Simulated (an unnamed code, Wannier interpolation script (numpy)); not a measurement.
# LuSe: Hall response under strain, part 2 of 2

Aim: follow the Hall conductivities of LuSe as the cell is strained.

unnamed code; PBE, plane waves, spinors with spin–orbit coupling; Wannier interpolation.

So far. Step 6 (Overlaps and projections): The run wrote the overlaps, projections and energies for the next step. Step 8 (Self-consistent run, the unnamed code): The run, held to time reversal, converged; its Fermi energy lies at 16.32 eV on this program's zero.

**9. Wannier functions**

Level of this step: PBE plane-wave DFT on spinors with spin-orbit coupling, PAW potentials; Wannier functions (unnamed code).

The Wannier step is made anew for this run.

Trial orbitals: Lu 6s, Lu 5d, Lu 4f, Se 4s and Se 4p (34 spinor functions). The windows are counted from the Fermi energy of the run before: outer to 12.5 eV above it, frozen to 0.9 eV.

Input file input.yaml:

```yaml
crystal:
  lattice:
    - [0.0, 2.84549058, 2.67648]
    - [2.84549058, 0.0, 2.67648]
    - [2.84549058, 2.84549058, 0.0]
  atoms:
    - { symbol: Lu, position: [0.0, 0.0, 0.0] }
    - { symbol: Se, position: [0.5, 0.5, 0.5] }
kpoints:
  mp_grid: { grid: [7, 7, 7] }
scf:
  occupations: { method: fermi_dirac, width: 0.05 }
  n_extra_bands: 13
  max_iter: 120
hamiltonian:
  xc: pbe
magnetization:
  noncollinear: true
  spin_orbit: true
checkpoint:
  read: ck
output:
  wannier:
    kmesh: [4, 4, 4]
    projections:
      - { species: Lu, l: s, shell: 6 }
      - { species: Lu, l: d, shell: 5 }
      - { species: Lu, l: f, shell: 4 }
      - { species: Se, l: s, shell: 4 }
      - { species: Se, l: p, shell: 4 }
    seedname: w
    disentanglement: { window: [0.19, 28.8], frozen_window: [0.19, 17.25] }
```

Run with:

```bash
$ dft run input.yaml --threads 4 --pin off --max-ram 9216MiB --backend cpu --events-out ev --progress --plain --runs-dir out
```

Numbers of over 12 decimals in the logs are rounded to 6 here.

The program printed:

```text
[...]
Crystal: 2 atoms, lattice volume = 43.342 Å³
Basis set: ecut = 420 eV, 853 PW (Γ)
Bands: 54, of which v1, the nominal top of the filled ones, is band 41 counted from 1 (40 counted from 0)
Symmetry: 16 space group operations + 16 with time reversal
[...]
k-points: 40 of 343
Projection manifold: j_resolved (fully-relativistic pseudo-atomic orbitals)
[...]
k-point 0: bands = [... 37 lower, 13.3930, 13.5241, 13.5241, 15.7819, 15.7819, 15.8882, 15.8882, 16.1575, ... 9 higher]
  k-point 1: bands = [... 37 lower, 12.5706, 12.7758, 12.7758, 16.0715, 16.0715, 16.3182, 16.3182, 16.6376, ... 9 higher]
  k-point 2: bands = [... 37 lower, 11.6647, 11.7992, 11.7992, 16.4996, 16.4996, 17.3746, 17.3746, 17.5140, ... 9 higher]
  k-point 39: bands = [... 37 lower, 11.3142, 11.8476, 11.8476, 14.5632, 14.5632, 17.9983, 17.9983, 18.8826, ... 9 higher]
[key lines of the parts left out:]
SCF converged after 2 iterations
Magnetization: |M| = 0.0000 μB,  M = (+0.0000, +0.0000, +0.0000) μB
Free energy (F): -20221.758890 eV
Fermi energy:    16.319753 eV
```

It took 6.8 s on 4 threads of Intel Xeon 6975P-C (Granite Rapids), shared host; peak memory 0.73 GiB; 20 s of CPU time.

The run wrote the overlaps, projections and energies for the next step.

**10. Berry-phase sums**

The script again builds its own model from the overlaps and sums it.

Input file berry.in:

```
seed = w
model = projections
fermi_energy = 16.31975
temperature = 300
threads = 4
electrons = 23
meshes = 20 20 20  44 44 44  64 64 64
reduce_mesh = true
outer_window = 0.19 28.62
frozen_window = 0.19 17.50
subspace_iterations = 15
spread_steps = 150
start = atomic
broadening = 0.1
bands_file = bands.tsv
path = 0 0 0  0 0.5 0.5  0.25 0.75 0.5  0 0.5 -0  0 0 0  0.5 0.5 0
check_window = 1.18
```

Run with:

```bash
$ python berry.py berry.in
```

The program printed:

```text
Wannier interpolation of Berry-phase quantities

 bands 64, functions 34, k-points 64 (4 4 4), neighbours 12
 states in the outer window: 38 to 44; frozen: 22 to 32
 subspace: Omega_I = 36.0761 A^2 after 15 iterations; least singular value of the projections 3.23e-01; spread descent 25 steps; share on the trial orbitals 0.9949
 total spread 43.7389 A^2
   n      centre (A)                     spread (A^2)
   1    0.0000    0.0000    0.0000     3.2818
   2    0.0000    0.0000    0.0000     3.2818
   3    0.0000    0.0000    0.0000     1.9474
   4    0.0000    0.0000    0.0000     1.9474
   5    0.0000    0.0000    0.0000     2.2889
   6    0.0000    0.0000    0.0000     2.2889
[...]
sums are averaged over 32 operations of the point group (16 with time reversal)
 Fermi level of the model for 23 electrons at 300 K: 16.2584 eV (-61 meV from the typed one)

 bands on the path within 1.18 eV of the Fermi level: miss against the run's own, r.m.s. 175.7 meV, largest 1054 meV (466 levels)
 model ready after 6 s

 anomalous Hall conductivity at the Fermi level (S/cm)
   mesh            T = 0: yz          zx          xy    |  T: yz          zx          xy       seconds   points summed
   20   20   20          0.0         0.0         0.0  |         0.0         0.0         0.0       4.0      8000
   44   44   44          0.0         0.0         0.0  |         0.0         0.0         0.0       4.0      8064
   64   64   64          0.0         0.0         0.0  |         0.0         0.0         0.0      10.7     22336
 mesh 20 20 20: spin Hall z:xy x:yz y:zx     -54.5    -285.4    -225.2; orbital      25.4     491.4     117.6; Nernst   0.000   0.000   0.000
 mesh 44 44 44: spin Hall z:xy x:yz y:zx     -64.3    -303.5    -245.0; orbital      38.4     489.7     120.0; Nernst   0.000   0.000   0.000
 mesh 64 64 64: spin Hall z:xy x:yz y:zx     -63.8    -297.3    -236.7; orbital      38.5     487.3     112.7; Nernst   0.000   0.000   0.000
 largest part removed by the averaging on the shifted mesh 20 20 20 (noise of model and mesh): ahc 0, shc 21, ohc 66

 at the Fermi level, T = 300 K: states below 23.000, density of states 0.793 /eV a cell
[...]
plasma energies xx yy zz (eV):    7.091    7.091    7.573
[...]
spin Hall conductivity ((hbar/e) S/cm); rows current, columns field
   x         0.0        0.0        0.0
             0.0        0.0     -297.3
             0.0      236.7        0.0
   y         0.0        0.0      297.3
             0.0        0.0        0.0
          -236.7        0.0        0.0
   z         0.0      -63.8        0.0
            63.8        0.0        0.0
             0.0        0.0        0.0
 orbital (atom-centred) Hall conductivity ((hbar/e) S/cm); rows current, columns field
   x         0.0        0.0        0.0
             0.0        0.0      487.3
             0.0     -112.7        0.0
   y         0.0        0.0     -487.3
             0.0        0.0        0.0
           112.7        0.0        0.0
   z         0.0       38.5        0.0
           -38.5        0.0        0.0
             0.0        0.0        0.0
[...]
done after 25 s
```

Elapsed: 25 s, on 4 threads; peak memory 0.32 GiB.

The model misses the run's bands near the Fermi energy by more than 50 meV r.m.s. or 400 meV, so its sums are not taken as properties.

This step gave:

```yaml
least_singular_value_of_the_projections: 0.3227
miss_along_the_path_near_the_fermi_energy_r_m_s: 0.1757 eV
miss_along_the_path_near_the_fermi_energy_largest: 1.054 eV
```

**11. Outcome**

* comparison: none obtained

**Reading.** Fewer than two runs gave values that stand (unstrained: the model missed its limits, volume strain -0.060: the model missed its limits and axial strain -0.040: the model missed its limits), so the series gives no comparison.

[Logs and program files are shortened in this print: banners, set-up blocks, solver, clock and traceback lines can be left out without a mark of their own.]

[Logs are printed without paths, hosts, clocks, repeated set-up lines and the standing remarks that a program may print on its own settings, such as how far it seeks lower states.]

[Hosts, paths, dates, database ids (printed as entryN), source tags and the programs' standing remarks are cut or masked in the printed files.]

[Where a cell is said to come from a database of computed structures, the database is the Materials Project.]

[Lattice constants of own cells that a recipe calls measured were typed without a cited source.]
